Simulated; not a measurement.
## λ, α²F and ρ(T) of LuH2 (Fm-3m)

Wanted: the electron–phonon coupling λ, α²F(ω) and the phonon-limited resistivity of LuH2 (Fm-3m), on meshes from cheap to dear.

Main program and level: unnamed code; DFT PBEsol, scalar-relativistic, plane waves, PAW.

The experiments to compare with:

For LuH2 (cold-pressed pellets from as-received and ground powders, nearly identical values), “Percolation-induced resistivity drop in cold-pressed LuH2” (2023, arxiv:2304.00558) gives, by specific heat: Sommerfeld coefficient γ (electronic specific-heat coefficient from C/T vs T^2 below 7 K) 2.1 mJ/(mol K²).

## Step 1: The starting structure

The structure is cubic, space group Fm-3m (No. 225). Conventional cell: a = 5.033 Å, b = 5.033 Å, c = 5.033 Å, α = 90.00°, β = 90.00°, γ = 90.00°. Nearest to Lu lie 8 H at 2.18 Å. Nearest to H lie 4 Lu at 2.18 Å. Farther neighbours are not listed.

Coordinates:

```cif
data_structure
_symmetry_space_group_name_H-M 'Fm-3m'
_symmetry_Int_Tables_number 225
_cell_length_a 5.0330
_cell_length_b 5.0330
_cell_length_c 5.0330
_cell_angle_alpha 90.000
_cell_angle_beta 90.000
_cell_angle_gamma 90.000
_cell_volume 127.49
loop_
_atom_site_label
_atom_site_type_symbol
_atom_site_symmetry_multiplicity
_atom_site_Wyckoff_symbol
_atom_site_fract_x
_atom_site_fract_y
_atom_site_fract_z
_atom_site_occupancy
Lu1 Lu 4 a 0.00000 0.00000 0.00000 1
H1 H 8 c 0.25000 0.75000 0.75000 1
```

## Step 2: Relaxing cell and atoms

The structure is brought to rest under this functional.

input.yaml reads:

```yaml
crystal:
  lattice:
    - [0.0, 2.5165, 2.5165]
    - [2.5165, 0.0, 2.5165]
    - [2.5165, 2.5165, 0.0]
  atoms:
    - { symbol: Lu, position: [0.0, 0.0, 0.0] }
    - { symbol: H, position: [0.25, 0.25, 0.25] }
    - { symbol: H, position: [0.75, 0.75, 0.75] }
kpoints:
  mp_grid: { grid: [10, 10, 10] }
hamiltonian:
  xc: pbesol
scf:
  occupations: { method: gaussian, width: 0.1 }
output:
  forces: true
  stress: true
  eigenvalues: true
  write_density: true
  write_potential: true
  elf: true
  volumetric_format: npy
relax:
  adjacent_minimum: "off"
  f_tol: 0.005
  max_steps: 80
  cell: { stress_tol: 0.05 }
```

Started as:

```console
> dft run input.yaml --threads 4 --pin off --max-ram 10240MiB --backend cpu --events-out ev --progress --plain --runs-dir out
```

Numbers of over 12 decimals in the logs are rounded to 6 here.

What it wrote:

```text
Engine: dft, aarch64-unknown-linux-gnu
Pseudopotentials: kind: paw
Pseudopotential: Lu, paw, valence charge 25, recommended cutoff 420 eV (normal), Lu.paw
Pseudopotential: H, paw, valence charge 1, recommended cutoff 420 eV (normal), H.paw
Functional definition: PBEsol
  exchange = pbesol_x
  correlation = pbesol_c
Crystal: 3 atoms, lattice volume = 31.873 Å³
Basis set: ecut = 420 eV, 609 PW (Γ), exchange–correlation on 48×48×48 points (8 copies of the dense FFT grid, shifted against one another)
Bands: 18, of which v1, the nominal top of the filled ones, is band 14 counted from 1 (13 counted from 0)
Symmetry: 48 space group operations
Space group: Fm-3m (ITA 225), of the structure as read, at distance tolerance 3.2e-5 Å
k-points: 47 of 1000
Non-local potential: Lu, projectors of the file, l = 0: 3, l = 1: 2, l = 2: 2, l = 3: 3
Non-local potential: H, projectors of the file, l = 0: 2, l = 1: 1
PAW form: soft (Blöchl's): semilocal exchange-correlation on the pseudo side does not see the compensation charge
PAW frozen core: Lu, regenerated for the run's functional, and the local potential with it (the file was generated under x = pbe(κ = 0.804, μ = 0.219515), c = pbe(β = 0.066725))
PAW one-centre angular grid: Lu, 590 points (default); XC on 64 Gauss nodes
PAW one-centre angular grid: H, 110 points (default); XC on 64 Gauss nodes
Initial density: superposition of atomic densities (neutral atoms: chi_scale 0, normalization atom), corrected by the library's trained network
Initial wavefunctions: pseudopotential atomic-orbital guess
Functional: x = pbesol(κ = 0.804, μ = 0.123457), c = pbesol(β = 0.046)
SCF iter   1: F=—  HF=-14644.937778 eV  |F-HF|=—  |Δ(HF+E_count)|=         —  Δρ=7.29e-3  dr2=1.11e-2  ethr=1.77e-3  ⟨swp⟩=5.3  Hψ=4825  notcnv=0
preconditioner: auto → Kerker (q_TF=auto, 2.654 Å⁻¹)  [metal: Δε(μ)=0.122 eV  Ē_g=14.282 eV  σ=0.100 eV  W_gap=0.49  n_scr=14 (ndim 8)  ℏωp=32.9 eV  f_vac=0.000  D(μ)=0.48/eV (n_scr^D=0)]
SCF iter   2: F=—  HF=-14644.933281 eV  |F-HF|=—  |Δ(HF+E_count)|=   4.50e-3  Δρ=4.13e-3  dr2=3.91e-3  ethr=4.13e-5  ⟨swp⟩=2.1  Hψ=1907  notcnv=0  defer=1
SCF iter   3: F=—  HF=-14644.932875 eV  |F-HF|=—  |Δ(HF+E_count)|=   4.05e-4  Δρ=1.50e-3  dr2=4.46e-4  ethr=1.45e-5  ⟨swp⟩=3.3  Hψ=1872  notcnv=0  defer=1
SCF iter   4: F=—  HF=-14644.932011 eV  |F-HF|=—  |Δ(HF+E_count)|=   8.65e-4  Δρ=4.25e-4  dr2=1.92e-5  ethr=1.65e-6  ⟨swp⟩=3.0  Hψ=1976  notcnv=0  defer=1
SCF iter   5: F=—  HF=-14644.932023 eV  |F-HF|=—  |Δ(HF+E_count)|=   1.25e-5  Δρ=1.36e-4  dr2=2.77e-6  ethr=7.12e-8  ⟨swp⟩=3.1  Hψ=2194  notcnv=0  defer=4
SCF iter   6: F=—  HF=-14644.932024 eV  |F-HF|=—  |Δ(HF+E_count)|=   7.35e-7  Δρ=5.69e-5  dr2=4.74e-7  ethr=1.03e-8  ⟨swp⟩=2.0  Hψ=1301  notcnv=0  defer=4
SCF iter   7: F=-14644.932024 eV  HF=-14644.932024 eV  |F-HF|=3.12e-8  |Δ(HF+E_count)|=   1.96e-8  Δρ=8.80e-6  dr2=2.46e-8  ethr=3.70e-10  ⟨swp⟩=15.2  Hψ=8355  notcnv=0
SCF 1 converged in 7 iterations: F = -14644.932024 eV  dr2 = 2.46e-8
  Residual-converged pass: ⟨swp⟩=1.1  Hψ=1037  notcnv=0  max |occ|·‖R‖ = 7.0e-9 eV (tolerance 1.0e-8 eV)  dr2=2.46e-8  dr2_onsite=1.91e-8  max |Δocc| = 2.7e-12
  greatest PAW one-centre occupation: 0.998 electrons in one spin orbital (limit 2), on the Lu atom at site 0 (counted from 0), in its partial waves of l = 0
relax step   1: F+E_penalty+E_count = -14644.93202377 eV  Δ(F+E_penalty+E_count) = +0.000e0 eV  max|allowed force component| = 4.819e-20 eV/Å  Δτ_max = 0.0000 Å  P = -4.064 GPa  Ω = 31.873 Å³  (7 SCF iters, dr2 threshold 1.00e-7 eV, accepted)
Crystal: 3 atoms, lattice volume = 27.874 Å³
Basis set: ecut = 420 eV, 537 PW (Γ), exchange–correlation on 48×48×48 points (8 copies of the dense FFT grid, shifted against one another)
Initial density: handed on by an earlier stage of this run
Initial wavefunctions: those handed on with the density
iter 1 solved again at ethr=2.26e-4 eV; its pass at ethr=3.10e-3 eV (dr2=6.09e-2 eV) is discarded
SCF iter   1: F=—  HF=-14644.900093 eV  |F-HF|=—  |Δ(HF+E_count)|=         —  Δρ=1.66e-2  dr2=5.96e-2  ethr=2.26e-4  ⟨swp⟩=1.8  Hψ=6916  notcnv=0
preconditioner: auto → none  [insulator: Δε(μ)=0.128 eV  Ē_g=14.412 eV  σ=0.100 eV  W_gap=0.50  n_scr=14 (ndim 8)  ℏωp=35.2 eV  f_vac=0.000  D(μ)=0.44/eV (n_scr^D=0)  ε∞_Penn≈7.0]
SCF iter   2: F=—  HF=-14644.882825 eV  |F-HF|=—  |Δ(HF+E_count)|=   1.73e-2  Δρ=5.27e-3  dr2=6.71e-3  ethr=2.21e-4  ⟨swp⟩=3.3  Hψ=2007  notcnv=0
SCF iter   3: F=—  HF=-14644.876710 eV  |F-HF|=—  |Δ(HF+E_count)|=   6.12e-3  Δρ=3.21e-3  dr2=1.86e-3  ethr=2.49e-5  ⟨swp⟩=3.4  Hψ=2464  notcnv=0  defer=14
SCF iter   4: F=—  HF=-14644.875888 eV  |F-HF|=—  |Δ(HF+E_count)|=   8.22e-4  Δρ=1.07e-3  dr2=2.12e-4  ethr=6.91e-6  ⟨swp⟩=2.1  Hψ=1454  notcnv=0  defer=18
SCF iter   5: F=—  HF=-14644.875814 eV  |F-HF|=—  |Δ(HF+E_count)|=   7.38e-5  Δρ=1.73e-4  dr2=4.17e-6  ethr=7.83e-7  ⟨swp⟩=2.7  Hψ=1606  notcnv=0  defer=19
SCF iter   6: F=-14644.875814 eV  HF=-14644.875814 eV  |F-HF|=1.13e-7  |Δ(HF+E_count)|=   1.42e-7  Δρ=2.87e-5  dr2=1.00e-7  ethr=1.11e-9  ⟨swp⟩=13.8  Hψ=9943  notcnv=0
SCF 2 converged in 6 iterations: F = -14644.875814 eV  dr2 = 1.00e-7
relax step   2: F+E_penalty+E_count = -14644.87581399 eV  Δ(F+E_penalty+E_count) = +5.621e-2 eV  max|allowed force component| = 3.012e-19 eV/Å  Δτ_max = 0.0000 Å  P = +10.410 GPa  Ω = 27.874 Å³  energy of the carried Pulay correction = +4.044e-3 eV  (6 SCF iters, dr2 threshold 3.00e-7 eV, rejected (line search))
Crystal: 3 atoms, lattice volume = 30.639 Å³
iter 1 solved again at ethr=1.36e-4 eV; its pass at ethr=3.10e-3 eV (dr2=3.67e-2 eV) is discarded
SCF iter   1: F=—  HF=-14644.966340 eV  |F-HF|=—  |Δ(HF+E_count)|=         —  Δρ=1.20e-2  dr2=3.66e-2  ethr=1.36e-4  ⟨swp⟩=2.0  Hψ=6746  notcnv=0
preconditioner: auto → Kerker (q_TF=auto, 2.671 Å⁻¹)  [metal: Δε(μ)=0.124 eV  Ē_g=14.563 eV  σ=0.100 eV  W_gap=0.49  n_scr=14 (ndim 8)  ℏωp=33.5 eV  f_vac=0.000  D(μ)=0.46/eV (n_scr^D=0)]
SCF iter   2: F=—  HF=-14644.956543 eV  |F-HF|=—  |Δ(HF+E_count)|=   9.80e-3  Δρ=5.29e-3  dr2=8.49e-3  ethr=1.36e-4  ⟨swp⟩=3.5  Hψ=1835  notcnv=0
SCF iter   3: F=—  HF=-14644.953073 eV  |F-HF|=—  |Δ(HF+E_count)|=   3.47e-3  Δρ=3.76e-3  dr2=4.41e-3  ethr=3.15e-5  ⟨swp⟩=2.4  Hψ=1850  notcnv=0
SCF iter   4: F=—  HF=-14644.951255 eV  |F-HF|=—  |Δ(HF+E_count)|=   1.82e-3  Δρ=1.10e-3  dr2=2.78e-4  ethr=1.63e-5  ⟨swp⟩=2.1  Hψ=1517  notcnv=0
SCF iter   5: F=—  HF=-14644.951314 eV  |F-HF|=—  |Δ(HF+E_count)|=   5.92e-5  Δρ=3.74e-4  dr2=3.50e-5  ethr=1.03e-6  ⟨swp⟩=2.9  Hψ=1730  notcnv=0  defer=1
SCF iter   6: F=—  HF=-14644.951339 eV  |F-HF|=—  |Δ(HF+E_count)|=   2.48e-5  Δρ=1.05e-4  dr2=4.74e-6  ethr=1.30e-7  ⟨swp⟩=2.3  Hψ=1474  notcnv=0  defer=5
SCF iter   7: F=—  HF=-14644.951340 eV  |F-HF|=—  |Δ(HF+E_count)|=   6.58e-7  Δρ=3.20e-5  dr2=4.59e-7  ethr=1.76e-8  ⟨swp⟩=2.6  Hψ=1518  notcnv=0  defer=6
SCF iter   8: F=—  HF=-14644.951340 eV  |F-HF|=—  |Δ(HF+E_count)|=   1.78e-8  Δρ=7.34e-6  dr2=1.41e-8  ethr=1.70e-9  ⟨swp⟩=2.2  Hψ=1381  notcnv=0  defer=6
SCF iter   9: F=—  HF=-14644.951340 eV  |F-HF|=—  |Δ(HF+E_count)|=  6.11e-10  Δρ=1.16e-6  dr2=2.51e-10  ethr=5.21e-11  ⟨swp⟩=2.5  Hψ=1520  notcnv=0  defer=6
SCF iter  10: F=-14644.951340 eV  HF=-14644.951340 eV  |F-HF|=3.64e-12  |Δ(HF+E_count)|=  5.64e-11  Δρ=1.54e-7  dr2=3.35e-12  ethr=1.00e-12  ⟨swp⟩=11.0  Hψ=6280  notcnv=0
SCF 3 converged in 10 iterations: F = -14644.951340 eV  dr2 = 3.35e-12
relax step   3: F+E_penalty+E_count = -14644.95133963 eV  Δ(F+E_penalty+E_count) = -1.932e-2 eV  max|allowed force component| = 1.325e-19 eV/Å  Δτ_max = 0.0000 Å  P = -0.528 GPa  Ω = 30.639 Å³  energy of the carried Pulay correction = +1.193e-3 eV  (10 SCF iters, accepted)
[...]
relax step   4: F+E_penalty+E_count = -14644.95177284 eV  Δ(F+E_penalty+E_count) = -4.332e-4 eV  max|allowed force component| = 1.717e-19 eV/Å  Δτ_max = 0.0000 Å  P = -0.014 GPa  Ω = 30.477 Å³  energy of the carried Pulay correction = +1.352e-3 eV  (5 SCF iters, dr2 threshold 3.00e-7 eV, accepted)
Initial wavefunctions: pseudopotential atomic-orbital guess (no wavefunctions were taken with the density)
iter 1 solved again at ethr=1.36e-8 eV; its pass at ethr=3.10e-3 eV (dr2=3.66e-6 eV) is discarded
SCF iter   1: F=—  HF=-14644.950507 eV  |F-HF|=—  |Δ(HF+E_count)|=         —  Δρ=1.11e-4  dr2=4.39e-7  ethr=1.36e-8  ⟨swp⟩=5.5  Hψ=8828  notcnv=0
preconditioner: auto → Kerker (q_TF=auto, 2.674 Å⁻¹)  [metal: Δε(μ)=0.124 eV  Ē_g=14.395 eV  σ=0.100 eV  W_gap=0.49  n_scr=14 (ndim 8)  ℏωp=33.6 eV  f_vac=0.000  D(μ)=0.46/eV (n_scr^D=0)]
SCF iter   2: F=—  HF=-14644.950513 eV  |F-HF|=—  |Δ(HF+E_count)|=   6.51e-6  Δρ=7.27e-5  dr2=4.65e-7  ethr=1.62e-9  ⟨swp⟩=3.4  Hψ=1979  notcnv=0
SCF iter   3: F=—  HF=-14644.950513 eV  |F-HF|=—  |Δ(HF+E_count)|=   1.76e-7  Δρ=3.87e-5  dr2=8.12e-8  ethr=1.62e-9  ⟨swp⟩=2.4  Hψ=1588  notcnv=0
SCF iter   4: F=—  HF=-14644.950514 eV  |F-HF|=—  |Δ(HF+E_count)|=   1.09e-7  Δρ=5.96e-6  dr2=5.70e-9  ethr=3.01e-10  ⟨swp⟩=2.0  Hψ=1330  notcnv=0
SCF iter   5: F=—  HF=-14644.950514 eV  |F-HF|=—  |Δ(HF+E_count)|=   2.04e-9  Δρ=2.23e-6  dr2=1.23e-9  ethr=2.11e-11  ⟨swp⟩=2.2  Hψ=1482  notcnv=0
SCF iter   6: F=—  HF=-14644.950514 eV  |F-HF|=—  |Δ(HF+E_count)|=  2.55e-11  Δρ=8.92e-7  dr2=2.62e-10  ethr=4.56e-12  ⟨swp⟩=2.1  Hψ=1468  notcnv=0
SCF iter   7: F=-14644.950514 eV  HF=-14644.950514 eV  |F-HF|=7.28e-12  |Δ(HF+E_count)|=  4.37e-11  Δρ=2.10e-7  dr2=1.42e-11  ethr=1.00e-12  ⟨swp⟩=7.3  Hψ=5666  notcnv=0
SCF 5 converged in 7 iterations: F = -14644.950514 eV  dr2 = 1.42e-11
relax step   5: F+E_penalty+E_count = -14644.95051360 eV  Δ(F+E_penalty+E_count) = +1.259e-3 eV  max|allowed force component| = 2.658e-19 eV/Å  Δτ_max = 0.0000 Å  P = -0.030 GPa  Ω = 30.477 Å³  stress off target by 2.96e-2 GPa  SCF on the basis re-selected at this cell (its energy is not comparable with the rows above)  (7 SCF iters)
basis re-selected at this cell: Δ(F+E_penalty+E_count) = +1.259e-3 eV, ΔP = -0.015 GPa vs the last step (what re-selecting the basis moved, of the pressure what is left beyond the Pulay correction that the steps carried, after the strain that the cell walked since its last selection, with what the two solves' SCF thresholds leave and, on support functions, any second-order correction that the steps lacked; it is no m [...]
SCF converged after 7 iterations
Free energy (F): -14644.950514 eV
Harris-Foulkes:  -14644.950514 eV  (|F-HF|=7.28e-12)
Internal energy: -14644.948192 eV  (E = F + TS)
E sigma→0 (E₀):  -14644.949353 eV
Entropy (-TS):   -0.002321 eV (-0.774 meV/atom)
Fermi energy:    13.850204 eV
--- Per-component energies (eV) ---
  E_band       = 11.930717
  E_kinetic    = 450.335120
  E_local      = -6700.385487  (includes V_loc(G=0)·N_el)
  E_nonlocal   = 583.034424
  E_hartree    = 2807.055818
  E_xc         = -236.513863
  E_vxc        = -283.678304  (∫ρ·V_xc dr)
  E_paw        = -7255.891841  (= ΣΔE_a)
  E_vpaw       = 348.515800  (= ΣTr[D̂ρ^β])
  E_aug_tail   = -0.002455  (compensation charges beyond the density's cutoff)
  E_ewald      = -4293.772076
  E_core_change = 1.192168  (= ΣΔE_core)
  E_smearing   = -0.002321  (= −TS)
  E_closure    = 0.000000  (closes the sum)
  Σ components = -14644.950514   (vs F -14644.950514, Δ=0.00e0)
--- Forces (eV/Å), atoms counted from 1 ---
  atom   1  Lu    -0.00000000     0.00000000     0.00000000
  atom   2  H      0.00000000    -0.00000000    -0.00000000
  atom   3  H      0.00000000     0.00000000     0.00000000
  max |Σ_I F_I| component: 1.45e-19 eV/Å
--- Stress (GPa, compression-positive) ---
       -0.029564       0.000000      -0.000000
        0.000000      -0.029564       0.000000
       -0.000000       0.000000      -0.029564
  P = ⅓ Tr σ = -0.0296 GPa (-0.296 kbar)
--- Band table (eV; the first three rows and the last of 47) ---
  k-point 0: bands = [... 10 lower, 9.1069, 9.1069, 13.4841, 15.2117, 15.2117, 15.2117, 18.1855, 18.1855]
  k-point 1: bands = [... 10 lower, 9.0982, 9.1072, 12.4586, 15.3460, 15.3460, 16.5207, 18.0237, 18.0237]
  k-point 2: bands = [... 10 lower, 9.0785, 9.1079, 11.2366, 15.5900, 15.5900, 17.8678, 17.8678, 18.3772]
  k-point 46: bands = [... 10 lower, 9.0703, 9.2724, 9.5658, 12.4666, 15.9722, 20.1265, 20.4698, 20.6515]
--- Relaxed structure (4 steps of the walk, 3 accepted, 1 SCFs on fresh bases) ---
  F+E_penalty+E_count = -14644.95051360 eV   max|allowed force component| = 2.658e-19 eV/Å   (the final SCF, on the basis selected at the relaxed cell)
  cell:  # Å, volume = 30.4774 Å³
    - [0, 2.479226, 2.479226]
    - [2.479226, 0, 2.479226]
    - [2.479226, 2.479226, 0]
  atoms:
    - { symbol: Lu, position: [0, 0, 0] }
    - { symbol: H, position: [0.25, 0.25, 0.25] }
    - { symbol: H, position: [0.75, 0.75, 0.75] }
```

The job ended after 5.3 s (4 threads of Arm Neoverse N1, shared host; peak memory 0.34 GiB; 18 s of CPU time).

The steps of the relaxation:

```
step  energy less that of the first step (eV)  largest force component (eV/Å)  pressure (GPa)  volume (Å³)
   1                                   0.0000                          0.0000           -4.06        31.87
   2                                   0.0562                          0.0000           10.41        27.87
   3                                  -0.0193                          0.0000           -0.53        30.64
   4                                  -0.0197                          0.0000           -0.01        30.48
  5*                                  -0.0185                          0.0000           -0.03        30.48
```

Relaxation steps marked * repeat the geometry before them on a plane-wave basis chosen anew for their cell, so energy and pressure can jump there. Relaxation step 2 was tried and not accepted.

Forces are held to the 48 operations that the run works with; a distortion that breaks them can't arise in this run.

```
conventional cell, symmetrised  before  after  change
                         a (Å)   5.033  4.958  -1.5 %
                         b (Å)   5.033  4.958  -1.5 %
                         c (Å)   5.033  4.958  -1.5 %
              volume (Å³/atom)   10.62  10.16  -4.4 %
```

The relaxed structure:

```
Lu H
1.0
     0.00000    2.47923    2.47923
     2.47923    0.00000    2.47923
     2.47923    2.47923    0.00000
Lu H
1 2
Direct
  0.00000 0.00000 0.00000
  0.25000 0.25000 0.25000
  0.75000 0.75000 0.75000
```

Numbers from this step:

| Item | Value |
| --- | --- |
| pressure | -0.02956 GPa |
| volume per atom | 10.16 Å³ |
| metallic on mesh | yes |
| gap on the k-mesh | 0 eV |

Valence density in the ac plane of a cell with a along [110], b along [-110] and c along [001] of the cube at fractional y = 0.000, with atoms of Lu and H within 0.2 Å of it. It is the smooth field of the valence electrons, not physical close to the nuclei.

Ten steps, logarithmic in the rise over the least value, from '_' (0 e/Å³) to '@' (38 e/Å³), each cell a mean:
```
@@##--..______::++%%@@##--..______::++%%
**==::__....__..--++**==::__....__..--++
::..__..::::..__..::::..__..::::..__..::
______..::--..____________..::--..______
________......______________......______
________________________________________
________________________________________
________________________________________
________....________________....________
______..::::..____________..::::..______
..____..::--..______..____..::--..______
==::............::--==::............::--
##**::________..==####**::________..==##
@@##==..______::**@@@@##==..______::**@@
```
Columns run along a (7.0 Å), rows up along c (5.0 Å), edges of the conventional cell, whose origin can differ from the input's. Atoms in or near the plane, at fractional coordinates: Lu at (0.00, 0.00), Lu at (0.50, 0.00), H at (0.25, 0.25), H at (0.75, 0.25), H at (0.25, 0.75), H at (0.75, 0.75).

ELF in the ac plane of a cell with a along [110], b along [-110] and c along [001] of the cube at fractional y = 0.000, with atoms of Lu and H within 0.2 Å of it. It is the smooth field of the valence electrons, not physical close to the nuclei.

Values, 8 rows by 16 columns, each cell a mean:
```
0.83 0.68 0.24 0.36 0.48 0.23 0.51 0.81 0.83 0.68 0.24 0.36 0.48 0.23 0.51 0.81
0.34 0.20 0.44 0.93 0.97 0.67 0.23 0.30 0.34 0.20 0.44 0.93 0.97 0.67 0.23 0.30
0.19 0.26 0.63 0.91 0.94 0.77 0.36 0.20 0.19 0.26 0.63 0.91 0.94 0.77 0.36 0.20
0.42 0.34 0.30 0.34 0.35 0.30 0.31 0.39 0.42 0.34 0.30 0.34 0.35 0.30 0.31 0.39
0.37 0.33 0.37 0.50 0.53 0.43 0.34 0.36 0.37 0.33 0.37 0.50 0.53 0.43 0.34 0.36
0.14 0.22 0.64 0.96 0.98 0.83 0.33 0.15 0.14 0.22 0.64 0.96 0.98 0.83 0.33 0.15
0.52 0.32 0.35 0.83 0.92 0.53 0.23 0.46 0.52 0.32 0.35 0.83 0.92 0.53 0.23 0.46
0.84 0.75 0.28 0.24 0.30 0.16 0.60 0.84 0.84 0.75 0.28 0.24 0.30 0.16 0.60 0.84
```
Columns run along a (7.0 Å), rows up along c (5.0 Å), edges of the conventional cell, whose origin can differ from the input's. Atoms in or near the plane, at fractional coordinates: Lu at (0.00, 0.00), Lu at (0.50, 0.00), H at (0.25, 0.25), H at (0.75, 0.25), H at (0.25, 0.75), H at (0.75, 0.75).

Electrostatic potential energy in the ac plane of a cell with a along [110], b along [-110] and c along [001] of the cube at fractional y = 0.000, with atoms of Lu and H within 0.2 Å of it. With pseudopotentials it is smooth inside the atoms' cores, unlike the true potential.

Values in eV, 8 rows by 16 columns, each cell a mean:
```
-57 -31   2  12  13   8 -16 -50 -57 -31   2  12  13   8 -16 -50
 -3   5  11  -3 -14  10   8  -1  -3   5  11  -3 -14  10   8  -1
 15  15  15   4  -2  13  15  15  15  15  15   4  -2  13  15  15
 17  17  16  14  14  15  16  17  17  17  16  14  14  15  16  17
 17  17  16  14  14  15  16  17  17  17  16  14  14  15  16  17
 13  14  14  -3 -14  12  14  13  13  14  14  -3 -14  12  14  13
-16  -3   9   4  -2  10   3 -12 -16  -3   9   4  -2  10   3 -12
-65 -39  -1  12  13   7 -23 -59 -65 -39  -1  12  13   7 -23 -59
```
Columns run along a (7.0 Å; values clipped at the 3rd and 97th percentile), rows up along c (5.0 Å), edges of the conventional cell, whose origin can differ from the input's. Atoms in or near the plane, at fractional coordinates: Lu at (0.00, 0.00), Lu at (0.50, 0.00), H at (0.25, 0.25), H at (0.75, 0.25), H at (0.25, 0.75), H at (0.75, 0.75).

The largest force is now zero by symmetry and the largest stress component 0.030 GPa, small enough for phonons.

(Part 1 of 3 ends here.)

[Logs are printed without paths, hosts, clocks, repeated set-up lines and the standing remarks that a program may print on its own settings, such as how far it seeks lower states.]

[Hosts, paths, dates, database ids (printed as entryN), source tags and the programs' standing remarks are cut or masked in the printed files.]
